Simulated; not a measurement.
## fcc Ag(111) / fcc Au(111) interface: specific resistance

Wanted: 2AR for the fcc Ag(111) / fcc Au(111) interface, at several levels. Experiment: current-perpendicular-to-plane resistances of sputtered multilayers at 4.2 K give 2AR = 0.1 ± 0.01 fΩ m² (J. Bass, CPP magnetoresistance of magnetic multilayers: a critical review, arXiv:1511.07387 (2015), Table 10). Those interfaces are textured, rough and intermixed over some layers.

Program: an electronic-structure code. Level of theory: plane-wave DFT, PBE, PAW files; ballistic transport by layer matching (Landauer), zero bias, in the first sound run; inputs show where later runs differ. Results are calculated unless marked as measured.

Report form: the programs' logs are mostly left out.

### Step 1. The starting structure

The cell holds 18 atoms: 9 Ag and 9 Au. Its edges and angles: a = 2.887 Å, b = 2.887 Å, c = 42.424 Å, α = 90.0°, β = 90.0°, γ = 120.0°. It derives from Ag and Au. Regions: Ag, 9 atoms (9 Ag); Au, 9 atoms (9 Au). The structure's axis is c.

### Step 2. Transmission: PBE

Both metals share one in-plane lattice, the mean of the two, each at its own atomic volume. The two leads are named in the middle of each metal, so that only one of the cell's two interfaces is crossed. The mesh across the current, 50×50, is finer than the density's, because channels open and close sharply across the zone. Energies from -0.27 to 0.27 eV in steps of 0.036 eV cover the slope of the Fermi function at 300 K, so the program can form a conductance.

File input.yaml:

```yaml
crystal:
  lattice:
    - [2.8865689798, 0.0, 0.0]
    - [-1.4432844899, 2.4998420663, 0.0]
    - [0.0, 0.0, 42.4238473207]
  atoms:
    - { symbol: Ag, position: [0.0, 0.0, 0.0235716481] }
    - { symbol: Ag, position: [0.3333333333, 0.6666666667, 0.0792894922] }
    - { symbol: Ag, position: [0.6666666667, 0.3333333333, 0.1350073363] }
    - { symbol: Ag, position: [0.0, 0.0, 0.1907251804] }
    - { symbol: Ag, position: [0.3333333333, 0.6666666667, 0.2464430245] }
    - { symbol: Ag, position: [0.6666666667, 0.3333333333, 0.3021608686] }
    - { symbol: Ag, position: [0.0, 0.0, 0.3578787127] }
    - { symbol: Ag, position: [0.3333333333, 0.6666666667, 0.4135965567] }
    - { symbol: Ag, position: [0.6666666667, 0.3333333333, 0.4693144008] }
    - { symbol: Au, position: [0.0, 0.0, 0.5248699564] }
    - { symbol: Au, position: [0.3333333333, 0.6666666667, 0.5802632234] }
    - { symbol: Au, position: [0.6666666667, 0.3333333333, 0.6356564904] }
    - { symbol: Au, position: [0.0, 0.0, 0.6910497575] }
    - { symbol: Au, position: [0.3333333333, 0.6666666667, 0.7464430245] }
    - { symbol: Au, position: [0.6666666667, 0.3333333333, 0.8018362915] }
    - { symbol: Au, position: [0.0, 0.0, 0.8572295585] }
    - { symbol: Au, position: [0.3333333333, 0.6666666667, 0.9126228255] }
    - { symbol: Au, position: [0.6666666667, 0.3333333333, 0.9680160925] }
kpoints:
  mp_grid: { grid: [15, 15, 1] }
hamiltonian:
  xc: pbe
scf:
  occupations: { method: fermi_dirac, width: 0.1 }
output:
  transmission:
    leads: [[3, 4], [12, 13]]
    kmesh: [50, 50]
    e_range: [-0.27, 0.27]
    de: 0.036
  write_potential: true
  write_density: true
  volumetric_format: npy
  elf: true
```

Launch:

```console
dft run input.yaml --threads 8 --pin off --max-ram 15360MiB --backend cpu --events-out ev --progress --plain --runs-dir out
```

It took 56 s on 8 threads of Arm Neoverse V2, shared host; peak memory 2.8 GiB.

Numbers from this step:

```
free energy                                                                : -186658.7608 eV
energy at zero smearing                                                    : -186658.6809 eV
Fermi energy                                                               : 19.13 eV
cell area                                                                  : 7.216 Å²
step of the lead's potential                                               : 1.2 meV
ballistic conductance of the lead                                          : 8.72e14 S/m²
estimated errors of the lead's conductance                                 : 0, 1.8, 0.1 % (band edges, k-mesh, distance from neutral)
lead conductance per cell                                                  : 0.8123 G₀
step of the upper lead's potential                                         : 0.5 meV
ballistic conductance of the upper lead                                    : 8.69e14 S/m²
conductance of the junction                                                : 8.40e14 S/m²
junction conductance per cell                                              : 0.7819 G₀
estimated errors of the junction's conductance                             : 0, 0, 1.5, 0, 1.1 % (energy step, band edges, k-mesh, leads' steps, distance from neutral)
area resistance that the stack adds (contact term taken off, spin by spin) : 0.04206 fΩ m²
```

Per spin. Table of transmission, zone mean by energy, zero at the Fermi level:

```
energy (eV)  transmission, zone mean
     -0.270                    0.742
     -0.234                    0.746
     -0.198                    0.745
     -0.162                    0.744
     -0.126                    0.754
     -0.090                    0.755
     -0.054                    0.765
     -0.018                    0.785
      0.018                    0.786
      0.054                    0.787
      0.090                    0.786
      0.126                    0.786
      0.162                    0.787
      0.198                    0.783
      0.234                    0.787
      0.270                    0.798
```

Per spin. Open channels, zone mean against energy, zero at the Fermi level:

```
energy (eV)   lead  upper lead
     -0.270  0.774       0.776
     -0.234  0.774       0.779
     -0.198  0.786       0.781
     -0.162  0.803       0.776
     -0.126  0.817       0.781
     -0.090  0.817       0.781
     -0.054  0.812       0.791
     -0.018  0.812        0.81
      0.018  0.812       0.815
      0.054   0.81       0.815
      0.090   0.81       0.815
      0.126   0.81        0.81
      0.162   0.81        0.81
      0.198   0.81        0.81
      0.234  0.829        0.81
      0.270  0.844       0.824
```

Transmission over k1 and k2. At -0.0180 eV from the Fermi level (the log's summary may quote the solved energy on the other side of it).

Values, 12 rows by 16 columns, each cell a mean:
```
0.901 0.972 0.988 0.989 0.989 0.988 0.987 0.963 0.912 0.691 0.243 0.223 0.222 0.227 0.230 0.472
0.985 0.986 0.983 0.979 0.976 0.975 0.977 0.981 0.984 0.983 0.703 0.085 0.000 0.000 0.000 0.310
0.994 0.984 0.978 0.974 0.970 0.968 0.968 0.971 0.975 0.979 0.986 0.868 0.238 0.000 0.000 0.296
0.994 0.983 0.974 0.969 0.967 0.965 0.965 0.965 0.967 0.969 0.973 0.982 0.962 0.463 0.013 0.301
0.980 0.984 0.975 0.969 0.965 0.965 0.916 0.780 0.906 0.965 0.967 0.972 0.980 0.988 0.691 0.416
0.906 0.985 0.980 0.973 0.967 0.965 0.704 0.000 0.122 0.767 0.965 0.968 0.974 0.982 0.982 0.881
0.844 0.941 0.985 0.978 0.970 0.966 0.967 0.528 0.039 0.418 0.967 0.965 0.970 0.976 0.984 0.963
0.621 0.246 0.886 0.986 0.976 0.969 0.966 0.965 0.970 0.970 0.965 0.965 0.967 0.972 0.981 0.989
0.617 0.000 0.094 0.707 0.987 0.978 0.972 0.969 0.967 0.965 0.965 0.967 0.969 0.973 0.980 0.991
0.617 0.000 0.000 0.018 0.477 0.968 0.983 0.978 0.974 0.971 0.969 0.970 0.974 0.978 0.982 0.990
0.616 0.000 0.000 0.000 0.000 0.258 0.874 0.982 0.984 0.981 0.979 0.978 0.980 0.983 0.986 0.984
0.754 0.443 0.469 0.462 0.462 0.471 0.575 0.877 0.915 0.969 0.989 0.992 0.992 0.991 0.975 0.899
```
Columns: k1 (b1) from -0.5 to 0.48; rows upwards: k2 (b2) from -0.5 to 0.48.

Open channels over k1 and k2. At -0.0180 eV from the Fermi level (the log's summary may quote the solved energy on the other side of it).

Values, 12 rows by 16 columns, each cell a mean:
```
1.00 1.00 1.00 1.00 1.00 1.00 1.00 1.00 1.00 0.79 0.25 0.24 0.24 0.24 0.24 0.56
1.00 1.00 1.00 1.00 1.00 1.00 1.00 1.00 1.00 1.00 0.71 0.09 0.00 0.00 0.00 0.32
1.00 1.00 1.00 1.00 1.00 1.00 1.00 1.00 1.00 1.00 1.00 0.88 0.25 0.00 0.00 0.32
1.00 1.00 1.00 1.00 1.00 1.00 1.00 1.00 1.00 1.00 1.00 1.00 0.98 0.48 0.01 0.32
1.00 1.00 1.00 1.00 1.00 1.00 1.00 0.81 1.00 1.00 1.00 1.00 1.00 1.00 0.72 0.47
1.00 1.00 1.00 1.00 1.00 1.00 0.80 0.01 0.14 0.87 1.00 1.00 1.00 1.00 1.00 1.00
0.99 0.99 1.00 1.00 1.00 1.00 1.00 0.54 0.12 0.50 1.00 1.00 1.00 1.00 1.00 1.00
0.64 0.26 0.90 1.00 1.00 1.00 1.00 1.00 1.00 1.00 1.00 1.00 1.00 1.00 1.00 1.00
0.64 0.00 0.10 0.73 1.00 1.00 1.00 1.00 1.00 1.00 1.00 1.00 1.00 1.00 1.00 1.00
0.64 0.00 0.00 0.02 0.49 0.98 1.00 1.00 1.00 1.00 1.00 1.00 1.00 1.00 1.00 1.00
0.64 0.00 0.00 0.00 0.00 0.26 0.90 1.00 1.00 1.00 1.00 1.00 1.00 1.00 1.00 1.00
0.89 0.48 0.48 0.48 0.48 0.48 0.64 1.00 1.00 1.00 1.00 1.00 1.00 1.00 1.00 1.00
```
Columns: k1 (b1) from -0.5 to 0.48; rows upwards: k2 (b2) from -0.5 to 0.48.

ELF in the ca plane at fractional y = 0.000, with atoms of Ag and Au within 0.2 Å of it. It is the smooth field of the valence electrons, not physical close to the nuclei.

Ten even steps from '0' (0.11) to '9' (0.83), each cell a mean:
```
01014786311100000000012467752111100001111136
10002454200010000001001355531111110011211124
21001121000122100122100123211123321112331112
31000000001233100133200111110134431123432101
21000110000232100123200112111123321123432111
11001342100111000011101234421112211012221113
00013675310000000000012356642111110001111135
11115897411110000000112468752111100000111136
```
Columns run along c (16.0 Å, from fractional 0.31 to 0.69 of the cell), rows up along a (2.9 Å). Atoms in or near the plane, at fractional coordinates: Ag at (0.36, 0.00), Au at (0.52, 0.00).

Valence density in the ca plane at fractional y = 0.000, with atoms of Ag and Au within 0.2 Å of it. It is the smooth field of the valence electrons, not physical close to the nuclei.

Ten steps, logarithmic in the rise over the least value, from '0' (0 e/Å³) to '9' (19 e/Å³), each cell a mean:
```
00026898510000000000002578863101100000110147
11013675310111000011101357642112210011211125
32101232101233100133210123321123321113332112
42100110001344211234310011110134432124442101
32101121001243211234210112211124431123432111
21012454201122100122111245531112221012321124
10025787410011000011001478752111110001111136
00026998520000000000002589863100000000000147
```
Columns run along c (16.0 Å, from fractional 0.31 to 0.69 of the cell), rows up along a (2.9 Å). Atoms in or near the plane, at fractional coordinates: Ag at (0.36, 0.00), Au at (0.52, 0.00).

Electrostatic potential energy in the ca plane at fractional y = 0.000, with atoms of Ag and Au within 0.2 Å of it. With pseudopotentials it is smooth inside the atoms' cores, unlike the true potential.

Ten even steps from '0' (-28 eV) to '9' (22 eV), each cell a mean:
```
99984112589999999999998400027999999999999950
89996434799989999998999731158998899998889973
78999778999877899877899976789986689987678998
57999999999756899865789999999974468985458999
68999889999766899866799988899975579986568999
89998656899888999988899853479987789998789986
99985213699999999999999500038999999999999961
99974101589999999999998300017999999999999950
```
Columns run along c (16.0 Å, from fractional 0.31 to 0.69 of the cell; values clipped at the 3rd and 97th percentile), rows up along a (2.9 Å). Atoms in or near the plane, at fractional coordinates: Ag at (0.36, 0.00), Au at (0.52, 0.00).

The larger of the two leads' potential steps is 1.2 meV from period to period, small in itself. The program estimates the junction's conductance to 1.5 % from the k-mesh, 1.1 % from the leads' distance from neutral and 0 % from their steps.

### Step 3. Resistance: PBE

This step: plane-wave DFT, PBE, PAW files; ballistic transport by layer matching (Landauer), zero bias; specific resistance of one interface, 1/T less the mean of the leads' 1/N.

This step gave:

```
area resistance                                           : 0.04290 fΩ m²
T over the leads' mean channel count                      : 0.9640
twice the interface resistance (2AR, or 2AR* for magnets) : 0.08579 fΩ m²
```

Twice the interface resistance is 0.0858 fΩ m² here, against 0.1 measured.

By hand, with T and the leads' channels N averaged over the energies near the Fermi level: RA = A (h/2e²)(1/T − ½[1/N₁ + 1/N₂]) = 7.216×10⁻²⁰ m² × 12 906 Ω × (1/0.7806 − ½[1/0.8118 + 1/0.8076]) = 0.0429 fΩ m².

### Step 4. Transmission: PBE, coarse mesh, least span asked of the mesh across the current 40 Å

The same cell on a mesh a third as fine shows what a quick run would give. To save time only the energies from -0.06 to 0.06 eV are solved. The mesh is 18×18 and the cutoff, the files' own for this level, 420 eV.

This step: plane-wave DFT, PBE, PAW files; ballistic transport by layer matching (Landauer), zero bias.

Edit input.yaml of step 2 so:

```diff
@@ -33,5 +33,5 @@
     leads: [[3, 4], [12, 13]]
-    kmesh: [50, 50]
-    e_range: [-0.27, 0.27]
-    de: 0.036
+    kmesh: [18, 18]
+    e_range: [-0.06, 0.06]
+    de: 0.04
   write_potential: true
@@ -39,2 +39 @@
   volumetric_format: npy
-  elf: true
```

Wall time 16 s (8 threads); peak memory 2.8 GiB.

The run finished; it serves as a test, and its numbers are not taken as the result.

### Step 5. Resistance: PBE, coarse mesh

This step: plane-wave DFT, PBE, PAW files; ballistic transport by layer matching (Landauer), zero bias; specific resistance of one interface, 1/T less the mean of the leads' 1/N.

Numbers from this step:

```yaml
area_resistance: 0.03327 fΩ m²
t_over_the_leads_mean_channel_count: 0.9720
twice_the_interface_resistance_2ar_or_2ar_star_for_magnets: 0.06654 fΩ m²
```

Twice the interface resistance is 0.0665 fΩ m² here, against 0.0858 in the first run; 97.2 % of the two leads' mean channel count pass, 96.4 % before.

### Step 6. Transmission: LDA

The functional changes to LDA at the same atoms, which shifts d bands against the Fermi level. To save time only the energies from -0.06 to 0.06 eV are solved. The mesh is 50×50 and the cutoff, the files' own for this level, 420 eV.

This step: plane-wave DFT, LDA, PAW files; ballistic transport by layer matching (Landauer), zero bias.

Edit input.yaml of step 4 so:

```diff
@@ -27,3 +27,3 @@
 hamiltonian:
-  xc: pbe
+  xc: lda
 scf:
@@ -33,3 +33,3 @@
     leads: [[3, 4], [12, 13]]
-    kmesh: [18, 18]
+    kmesh: [50, 50]
     e_range: [-0.06, 0.06]
```

Wall time 33 s (8 threads); peak memory 2.8 GiB; 3.8 min of CPU time.

This step gave:

```yaml
free_energy: -182907.8613 eV
energy_at_zero_smearing: -182907.7809 eV
fermi_energy: 18.70 eV
step_of_the_lead_s_potential: 1 meV
```

Per spin. The transmission, zone mean by energy, zero at the Fermi level:

```
energy (eV)  transmission, zone mean
    -0.0600                    0.761
    -0.0200                    0.785
     0.0200                    0.787
     0.0600                    0.788
```

Over the solved energies the transmission per spin lies between 0.761 and 0.788, out of 0.813 channels of the lead on average (up to 0.817).

### Step 7. Resistance: LDA

This step: plane-wave DFT, LDA, PAW files; ballistic transport by layer matching (Landauer), zero bias; specific resistance of one interface, 1/T less the mean of the leads' 1/N.

This step gave:

```yaml
area_resistance: 0.04333 fΩ m²
t_over_the_leads_mean_channel_count: 0.9637
twice_the_interface_resistance_2ar_or_2ar_star_for_magnets: 0.08667 fΩ m²
```

Twice the interface resistance is 0.0867 fΩ m² here, against 0.0858 in the first run; 96.4 % of the two leads' mean channel count pass, 96.4 % before.

### Step 8. Transmission: r2SCAN, cutoff 500 eV

The same with r2SCAN, the dearer rung. To save time only the energies from -0.06 to 0.06 eV are solved. The mesh is 50×50 and the cutoff, the files' own for this level, 500 eV.

This step: plane-wave DFT, r2SCAN, PAW files; ballistic transport by layer matching (Landauer), zero bias.

Edit input.yaml of step 6 so:

```diff
@@ -27,3 +27,3 @@
 hamiltonian:
-  xc: lda
+  xc: r2scan
 scf:
```

Total energies of two functionals don't compare. The cutoff isn't typed and follows the default for these files.

Elapsed: 51 s, on 8 threads; peak memory 4.2 GiB.

Numbers from this step:

```
free energy                        : -186907.1724 eV
energy at zero smearing            : -186907.0937 eV
Fermi energy                       : 19.06 eV
step of the lead's potential       : 1.1 meV
step of the upper lead's potential : 0.8 meV
```

Per spin. Table of transmission, zone mean by energy, zero at the Fermi level:

```
energy (eV)  transmission, zone mean
    -0.0600                    0.780
    -0.0200                    0.781
     0.0200                    0.783
     0.0600                    0.784
```

Over the solved energies the transmission per spin lies between 0.780 and 0.784, out of 0.815 channels of the lead on average (up to 0.817).

### Step 9. Resistance: r2SCAN

This step: plane-wave DFT, r2SCAN, PAW files; ballistic transport by layer matching (Landauer), zero bias; specific resistance of one interface, 1/T less the mean of the leads' 1/N.

Numbers from this step:

```yaml
area_resistance: 0.04605 fΩ m²
t_over_the_leads_mean_channel_count: 0.9613
twice_the_interface_resistance_2ar_or_2ar_star_for_magnets: 0.09209 fΩ m²
```

Twice the interface resistance is 0.0921 fΩ m² here, against 0.0858 in the first run; 96.1 % of the two leads' mean channel count pass, 96.4 % before.

### Step 10. Transmission: PBE with spin-orbit coupling, k-mesh 13×13×1, least span asked of the mesh across the current 70 Å

Heavy elements are present, so the run is repeated with two-component spinors; it costs several times more and takes a coarser mesh. To save time only the energies from -0.04 to 0.04 eV are solved. The mesh is 30×30 and the cutoff, the files' own for this level, 420 eV.

This step: plane-wave DFT, PBE, fully relativistic PAW files, spin-orbit coupling; ballistic transport by layer matching (Landauer), zero bias.

Edit input.yaml of step 8 so:

```diff
@@ -25,5 +25,6 @@
 kpoints:
-  mp_grid: { grid: [15, 15, 1] }
+  mp_grid: { grid: [13, 13, 1] }
 hamiltonian:
-  xc: r2scan
+  xc: pbe
+  pseudopotentials: { kind: paw_fr }
 scf:
@@ -33,7 +34,7 @@
     leads: [[3, 4], [12, 13]]
-    kmesh: [50, 50]
-    e_range: [-0.06, 0.06]
+    kmesh: [30, 30]
+    e_range: [-0.04, 0.04]
     de: 0.04
-  write_potential: true
-  write_density: true
-  volumetric_format: npy
+magnetization:
+  noncollinear: true
+  spin_orbit: true
```

It took 3.6 min on 8 threads; peak memory 10 GiB.

Numbers from this step:

```
free energy                        : -187017.3197 eV
energy at zero smearing            : -187017.2419 eV
Fermi energy                       : 19.17 eV
step of the lead's potential       : 1.2 meV
step of the upper lead's potential : 0.9 meV
```

Both spins together. The transmission, zone mean by energy, zero at the Fermi level:

```
energy (eV)  transmission, zone mean
    -0.0400                     1.51
     0.0000                     1.50
     0.0400                     1.50
```

Over the solved energies the transmission, both spins together, lies between 1.50 and 1.51, out of 1.58 channels of the lead on average (up to 1.61).

### Step 11. Resistance: PBE with spin-orbit coupling

This step: plane-wave DFT, PBE, fully relativistic PAW files, spin-orbit coupling; ballistic transport by layer matching (Landauer), zero bias; specific resistance of one interface, 1/T less the mean of the leads' 1/N.

Numbers from this step:

```yaml
area_resistance: 0.06371 fΩ m²
t_over_the_leads_mean_channel_count: 0.9487
twice_the_interface_resistance_2ar_or_2ar_star_for_magnets: 0.1274 fΩ m²
```

Twice the interface resistance is 0.127 fΩ m² here, against 0.0858 in the first run; 94.9 % of the two leads' mean channel count pass, 96.4 % before.

### Step 12. Summary of results

- 2AR, PBE: 0.0858 fΩ m²
- 2AR, LDA: 0.0867 fΩ m²
- 2AR, r2SCAN: 0.0921 fΩ m²
- 2AR, PBE with spin-orbit coupling: 0.127 fΩ m²
- twice the interface resistance (2AR, or 2AR* for magnets), measured: 0.1 fΩ m² at 4.2 K (measured, sputtered multilayers; J. Bass, CPP magnetoresistance of magnetic multilayers: a critical review, arXiv:1511.07387 (2015), Table 10)

In words: One interface gives 2AR = 0.0858 fΩ m² (PBE). The functionals span 0.0858 to 0.0921 fΩ m². A mesh a third as fine gives 0.0665 against 0.0858 fΩ m². Spin-orbit coupling changes it from 0.086 to 0.13 fΩ m², on a coarser mesh. Against the measured 0.1 fΩ m², PBE gives 0.0858, a ratio of 0.86: good agreement. Earlier muffin-tin calculations for the perfect interface gave 0.09 fΩ m² (same review, Table 14). The formula assumes diffuse scattering between interfaces; layers sit on ideal sites at each metal's own atomic volume.

[Logs are printed without paths, hosts, clocks, repeated set-up lines and the standing remarks that a program may print on its own settings, such as how far it seeks lower states.]

[Hosts, paths, dates, database ids (printed as entryN), source tags and the programs' standing remarks are cut or masked in the printed files.]
